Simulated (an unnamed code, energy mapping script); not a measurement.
**MnHO2 monolayer: energy mapping under PBE+U (4 eV)**

Aim: the exchange couplings of MnHO2 monolayer from the energies of a few collinear orders, and the ordering temperature that they give.

Method: PBE with U = 4 eV on Mn d, ortho-atomic projectors; plane waves, U on orthogonalised atomic orbitals unless named otherwise, collinear spin, no spin–orbit coupling, in the unnamed code.

This is a report of a sequence of runs, with most program output left out.

In doubt: warnings of the run leave room for a lower electronic state (steps 3, 5, 7, 9, 11), so energies may not be the lowest and differences between runs may mislead.

## 1. The structure

The cell holds 4 atoms: 1 Mn, 2 O and 1 H. Cell: a = 3.177 Å, b = 2.888 Å, c = 18.055 Å, α = 90.0°, β = 90.0°, γ = 117.0°. It derives from MnHO2. one layer cut from the bulk crystal, unrelaxed, 15 A of vacuum. Vacuum lies along c.

The cell comes from a database of computed structures, and need not be the one that the compound takes in experiment.

A Hubbard U penalises fractional filling of the shell. It raises the cost of virtual hops to the neighbours, so couplings that rest on such hops usually weaken.

## 2. Run 1 (parallel; cell A, 8 atoms)

Each cell gets its own parallel run on the same mesh, so that most of the mesh error cancels in the differences.

Input file input.yaml:

```yaml
crystal:
  lattice:
    - [3.17684992, 5.8e-08, 0.0]
    - [-2.62564784, 5.145010082, 0.0]
    - [0.0, 0.0, 18.054585]
  atoms:
    - { symbol: Mn, position: [0.053683, 0.0134205, 0.531876], spin: 4.5 }
    - { symbol: Mn, position: [0.053683, 0.5134205, 0.531876], spin: 4.5 }
    - { symbol: O, position: [0.779624, 0.19490575, 0.472568] }
    - { symbol: O, position: [0.779624, 0.69490575, 0.472568] }
    - { symbol: O, position: [0.336483, 0.3341205, 0.584593] }
    - { symbol: O, position: [0.336483, 0.8341205, 0.584593] }
    - { symbol: H, position: [0.806098, 0.20152425, 0.415407] }
    - { symbol: H, position: [0.806098, 0.70152425, 0.415407] }
magnetization:
  spin_polarized: true
kpoints:
  mp_grid: { grid: [9, 5, 1] }
hamiltonian:
  xc: pbe
  hubbard:
    sites: [{ species: Mn, l: d, u_eff: 4.0 }]
    projectors: ortho-atomic
scf:
  occupations: { method: fermi_dirac, width: 0.8 }
  max_iter: 100
output:
  eigenvalues: true
```

Launch:

```sh
> dft run input.yaml --threads 4 --pin off --max-ram 8192MiB --backend cpu --events-out ev --progress --plain --runs-dir out
```

Elapsed: 45 s, on 4 threads of Arm Neoverse V1, shared host; peak memory 1.2 GiB.

The run ends ferromagnetic.

## 3. Order 2: compensated +−, cell A of 8 atoms

This order reverses 2 of the 2 neighbours at 2.89 Å, 2 of the 4 neighbours at 3.18 Å and 2 of the 4 neighbours at 5.17 Å, counted for an average magnetic atom.

Changes to input.yaml since step 2:

```diff
@@ -7,3 +7,3 @@
     - { symbol: Mn, position: [0.053683, 0.0134205, 0.531876], spin: 4.5 }
-    - { symbol: Mn, position: [0.053683, 0.5134205, 0.531876], spin: 4.5 }
+    - { symbol: Mn, position: [0.053683, 0.5134205, 0.531876], spin: -4.5 }
     - { symbol: O, position: [0.779624, 0.19490575, 0.472568] }
```

The job ended after 24 s (4 threads; peak memory 1.1 GiB; 93 s of CPU time).

The run ends antiferromagnetic, 47.69 meV a magnetic atom above the parallel order of its cell (energies taken at zero occupation width, not the printed F).

## 4. Run 3 (parallel; cell B, 8 atoms)

The parallel order again, as the reference for this cell.

This run holds the same structure in another cell (a 3.177 → 6.354 Å, b 5.776 → 2.888 Å).

input.yaml, the sections that differ from step 3:

```yaml
crystal:
  lattice:
    - [6.35369984, 1.16e-07, 0.0]
    - [-1.31282392, 2.572505041, 0.0]
    - [0.0, 0.0, 18.054585]
  atoms:
    - { symbol: Mn, position: [0.0268415, 0.026841, 0.531876], spin: 4.5 }
    - { symbol: Mn, position: [0.5268415, 0.026841, 0.531876], spin: 4.5 }
    - { symbol: O, position: [0.389812, 0.3898115, 0.472568] }
    - { symbol: O, position: [0.889812, 0.3898115, 0.472568] }
    - { symbol: O, position: [0.1682415, 0.668241, 0.584593] }
    - { symbol: O, position: [0.6682415, 0.668241, 0.584593] }
    - { symbol: H, position: [0.403049, 0.4030485, 0.415407] }
    - { symbol: H, position: [0.903049, 0.4030485, 0.415407] }
kpoints:
  mp_grid: { grid: [5, 10, 1] }
# magnetization, hamiltonian, scf, output: as in step 3
```

It took 35 s on 4 threads; peak memory 1.1 GiB.

The run ends ferromagnetic. For each magnetic atom its energy differs from the parallel run of the first cell by 0.08 meV, an error that one common reference would have brought in.

## 5. Compensated +− start in cell B (8 atoms)

This order reverses 0 of the 2 neighbours at 2.89 Å, 4 of the 4 neighbours at 3.18 Å and 4 of the 4 neighbours at 5.17 Å, counted for an average magnetic atom.

Changes to input.yaml since step 4:

```diff
@@ -7,3 +7,3 @@
     - { symbol: Mn, position: [0.0268415, 0.026841, 0.531876], spin: 4.5 }
-    - { symbol: Mn, position: [0.5268415, 0.026841, 0.531876], spin: 4.5 }
+    - { symbol: Mn, position: [0.5268415, 0.026841, 0.531876], spin: -4.5 }
     - { symbol: O, position: [0.389812, 0.3898115, 0.472568] }
```

Wall time 36 s (4 threads); peak memory 1.1 GiB; 2.3 min of CPU time.

The run ends antiferromagnetic, 42.71 meV a magnetic atom above the parallel order of its cell (energies taken at zero occupation width, not the printed F).

## 6. Run 5 (parallel; cell C, 12 atoms)

Input file input.yaml:

```yaml
crystal:
  lattice:
    - [3.17684992, 5.8e-08, 0.0]
    - [-3.93847176, 7.717515123, 0.0]
    - [0.0, 0.0, 18.054585]
  atoms:
    - { symbol: Mn, position: [0.053683, 0.008947, 0.531876], spin: 4.5 }
    - { symbol: Mn, position: [0.053683, 0.342280333, 0.531876], spin: 4.5 }
    - { symbol: Mn, position: [0.053683, 0.675613667, 0.531876], spin: 4.5 }
    - { symbol: O, position: [0.779624, 0.129937167, 0.472568] }
    - { symbol: O, position: [0.779624, 0.4632705, 0.472568] }
    - { symbol: O, position: [0.779624, 0.796603833, 0.472568] }
    - { symbol: O, position: [0.336483, 0.222747, 0.584593] }
    - { symbol: O, position: [0.336483, 0.556080333, 0.584593] }
    - { symbol: O, position: [0.336483, 0.889413667, 0.584593] }
    - { symbol: H, position: [0.806098, 0.1343495, 0.415407] }
    - { symbol: H, position: [0.806098, 0.467682833, 0.415407] }
    - { symbol: H, position: [0.806098, 0.801016167, 0.415407] }
magnetization:
  spin_polarized: true
kpoints:
  mp_grid: { grid: [9, 4, 1] }
hamiltonian:
  xc: pbe
  hubbard:
    sites: [{ species: Mn, l: d, u_eff: 4.0 }]
    projectors: ortho-atomic
scf:
  occupations: { method: fermi_dirac, width: 0.8 }
  max_iter: 100
output:
  eigenvalues: true
```

Elapsed: 97 s, on 4 threads; peak memory 2.1 GiB.

The run ends ferromagnetic. For each magnetic atom its energy differs from the parallel run of the first cell by 0.00 meV, an error that one common reference would have brought in.

## 7. Order 6: uncompensated ++−, cell C of 12 atoms

This order reverses 1.33 of the 2 neighbours at 2.89 Å, 1.33 of the 4 neighbours at 3.18 Å and 2.67 of the 4 neighbours at 5.17 Å, counted for an average magnetic atom.

Changes to input.yaml since step 6:

```diff
@@ -8,3 +8,3 @@
     - { symbol: Mn, position: [0.053683, 0.342280333, 0.531876], spin: 4.5 }
-    - { symbol: Mn, position: [0.053683, 0.675613667, 0.531876], spin: 4.5 }
+    - { symbol: Mn, position: [0.053683, 0.675613667, 0.531876], spin: -4.5 }
     - { symbol: O, position: [0.779624, 0.129937167, 0.472568] }
```

Elapsed: 2.3 min, on 4 threads; peak memory 2.1 GiB.

The run ends ferrimagnetic, 33.67 meV a magnetic atom above the parallel order of its cell (energies taken at zero occupation width, not the printed F).

## 8. Parallel start in cell D (12 atoms)

This run holds the same structure in another cell (a 3.177 → 9.531 Å, b 8.664 → 2.888 Å).

Input file input.yaml:

```yaml
crystal:
  lattice:
    - [9.53054976, 1.74e-07, 0.0]
    - [-1.31282392, 2.572505041, 0.0]
    - [0.0, 0.0, 18.054585]
  atoms:
    - { symbol: Mn, position: [0.017894333, 0.026841, 0.531876], spin: 4.5 }
    - { symbol: Mn, position: [0.351227667, 0.026841, 0.531876], spin: 4.5 }
    - { symbol: Mn, position: [0.684561, 0.026841, 0.531876], spin: 4.5 }
    - { symbol: O, position: [0.259874667, 0.3898115, 0.472568] }
    - { symbol: O, position: [0.593208, 0.3898115, 0.472568] }
    - { symbol: O, position: [0.926541333, 0.3898115, 0.472568] }
    - { symbol: O, position: [0.112161, 0.668241, 0.584593] }
    - { symbol: O, position: [0.445494333, 0.668241, 0.584593] }
    - { symbol: O, position: [0.778827667, 0.668241, 0.584593] }
    - { symbol: H, position: [0.268699333, 0.4030485, 0.415407] }
    - { symbol: H, position: [0.602032667, 0.4030485, 0.415407] }
    - { symbol: H, position: [0.935366, 0.4030485, 0.415407] }
magnetization:
  spin_polarized: true
kpoints:
  mp_grid: { grid: [4, 12, 1] }
hamiltonian:
  xc: pbe
  hubbard:
    sites: [{ species: Mn, l: d, u_eff: 4.0 }]
    projectors: ortho-atomic
scf:
  occupations: { method: fermi_dirac, width: 0.8 }
  max_iter: 100
output:
  eigenvalues: true
```

Run time: 84 s. Hardware: 4 threads; peak memory 1.9 GiB; 5.5 min of CPU time.

The run ends ferromagnetic. For each magnetic atom its energy differs from the parallel run of the first cell by 0.00 meV, an error that one common reference would have brought in.

## 9. Uncompensated ++− start in cell D (12 atoms)

This order reverses 0 of the 2 neighbours at 2.89 Å, 2.67 of the 4 neighbours at 3.18 Å and 2.67 of the 4 neighbours at 5.17 Å, counted for an average magnetic atom.

Changes to input.yaml since step 8:

```diff
@@ -8,3 +8,3 @@
     - { symbol: Mn, position: [0.351227667, 0.026841, 0.531876], spin: 4.5 }
-    - { symbol: Mn, position: [0.684561, 0.026841, 0.531876], spin: 4.5 }
+    - { symbol: Mn, position: [0.684561, 0.026841, 0.531876], spin: -4.5 }
     - { symbol: O, position: [0.259874667, 0.3898115, 0.472568] }
```

The job ended after 92 s (4 threads; peak memory 2 GiB; 6 min of CPU time).

The run ends ferrimagnetic, 29.18 meV a magnetic atom above the parallel order of its cell (energies taken at zero occupation width, not the printed F).

## 10. Order 9: parallel, cell E of 12 atoms

This run holds the same structure in another cell (a 9.531 → 5.174 Å, b 2.888 → 8.664 Å, γ 117.0 → 33.2°).

Input file input.yaml:

```yaml
crystal:
  lattice:
    - [0.55120208, 5.14501014, 0.0]
    - [-3.93847176, 7.717515123, 0.0]
    - [0.0, 0.0, 18.054585]
  atoms:
    - { symbol: Mn, position: [0.053683, 0.973158333, 0.531876], spin: 4.5 }
    - { symbol: Mn, position: [0.053683, 0.306491667, 0.531876], spin: 4.5 }
    - { symbol: Mn, position: [0.053683, 0.639825, 0.531876], spin: 4.5 }
    - { symbol: O, position: [0.779624, 0.610187833, 0.472568] }
    - { symbol: O, position: [0.779624, 0.943521167, 0.472568] }
    - { symbol: O, position: [0.779624, 0.2768545, 0.472568] }
    - { symbol: O, position: [0.336483, 0.998425, 0.584593] }
    - { symbol: O, position: [0.336483, 0.331758333, 0.584593] }
    - { symbol: O, position: [0.336483, 0.665091667, 0.584593] }
    - { symbol: H, position: [0.806098, 0.596950833, 0.415407] }
    - { symbol: H, position: [0.806098, 0.930284167, 0.415407] }
    - { symbol: H, position: [0.806098, 0.2636175, 0.415407] }
magnetization:
  spin_polarized: true
kpoints:
  mp_grid: { grid: [9, 9, 1] }
hamiltonian:
  xc: pbe
  hubbard:
    sites: [{ species: Mn, l: d, u_eff: 4.0 }]
    projectors: ortho-atomic
scf:
  occupations: { method: fermi_dirac, width: 0.8 }
  max_iter: 100
output:
  eigenvalues: true
```

The job ended after 2.1 min (4 threads; peak memory 2.5 GiB).

The run ends ferromagnetic. For each magnetic atom its energy differs from the parallel run of the first cell by -0.03 meV, an error that one common reference would have brought in.

## 11. Run 10 (uncompensated ++−; cell E, 12 atoms)

This order reverses 1.33 of the 2 neighbours at 2.89 Å, 2.67 of the 4 neighbours at 3.18 Å and 0 of the 4 neighbours at 5.17 Å, counted for an average magnetic atom.

Changes to input.yaml since step 10:

```diff
@@ -8,3 +8,3 @@
     - { symbol: Mn, position: [0.053683, 0.306491667, 0.531876], spin: 4.5 }
-    - { symbol: Mn, position: [0.053683, 0.639825, 0.531876], spin: 4.5 }
+    - { symbol: Mn, position: [0.053683, 0.639825, 0.531876], spin: -4.5 }
     - { symbol: O, position: [0.779624, 0.610187833, 0.472568] }
```

Run time: 2.9 min. Hardware: 4 threads; peak memory 2.6 GiB.

The run ends ferrimagnetic, 47.24 meV a magnetic atom above the parallel order of its cell (energies taken at zero occupation width, not the printed F).

## 12. The fit

Each energy difference is a sum of couplings weighted by the pairs that the order reverses. A few near shells are fitted to the differences by least squares. Energies are those extrapolated to zero occupation width, not the free energies F.

The orders side by side; each is measured from the parallel order in the same cell and on the same mesh:

| order | atoms | energy (meV a magnetic atom) | moments (μB) | moments kept as typed | opposed neighbours at 2.89, 3.18, 5.17 Å |
| --- | --- | --- | --- | --- | --- |
| parallel in cell A | 8 | 0.00 | 3.34 | yes | 0, 0, 0 |
| compensated +− in cell A | 8 | 47.69 | 3.31 | yes | 2, 2, 2 |
| parallel in cell B | 8 | 0.00 | 3.34 | yes | 0, 0, 0 |
| compensated +− in cell B | 8 | 42.71 | 3.33 | yes | 0, 4, 4 |
| parallel in cell C | 12 | 0.00 | 3.34 | yes | 0, 0, 0 |
| uncompensated ++− in cell C | 12 | 33.67 | 3.31 to 3.33 | yes | 1.33, 1.33, 2.67 |
| parallel in cell D | 12 | 0.00 | 3.34 | yes | 0, 0, 0 |
| uncompensated ++− in cell D | 12 | 29.18 | 3.33 to 3.34 | yes | 0, 2.67, 2.67 |
| parallel in cell E | 12 | 0.00 | 3.34 | yes | 0, 0, 0 |
| uncompensated ++− in cell E | 12 | 47.24 | 3.30 to 3.32 | yes | 1.33, 2.67, 0 |

Fitted to E = −Σ J e·e over ordered pairs of unit vectors (J > 0 favours parallel moments):

| pair | distance (Å) | neighbours | J (meV) |
| --- | --- | --- | --- |
| Mn–Mn | 2.89 | 2 | 6.83 |
| Mn–Mn | 3.18 | 4 | 5.34 |
| Mn–Mn | 5.17 | 4 | 0.0584 |
| Mn–Mn | 5.66 | 2 | -0.0550 |

The input holds a fault put in on purpose (a smearing of electronvolts); how much that matters here was not tested apart from the other changes.

[Logs and program files are shortened in this print: banners, set-up blocks, solver, clock and traceback lines can be left out without a mark of their own.]

[Logs are printed without paths, hosts, clocks, repeated set-up lines and the standing remarks that a program may print on its own settings, such as how far it seeks lower states.]

[Hosts, paths, dates, database ids (printed as entryN), source tags and the programs' standing remarks are cut or masked in the printed files.]

[Where a cell is said to come from a database of computed structures, the database is the Materials Project.]
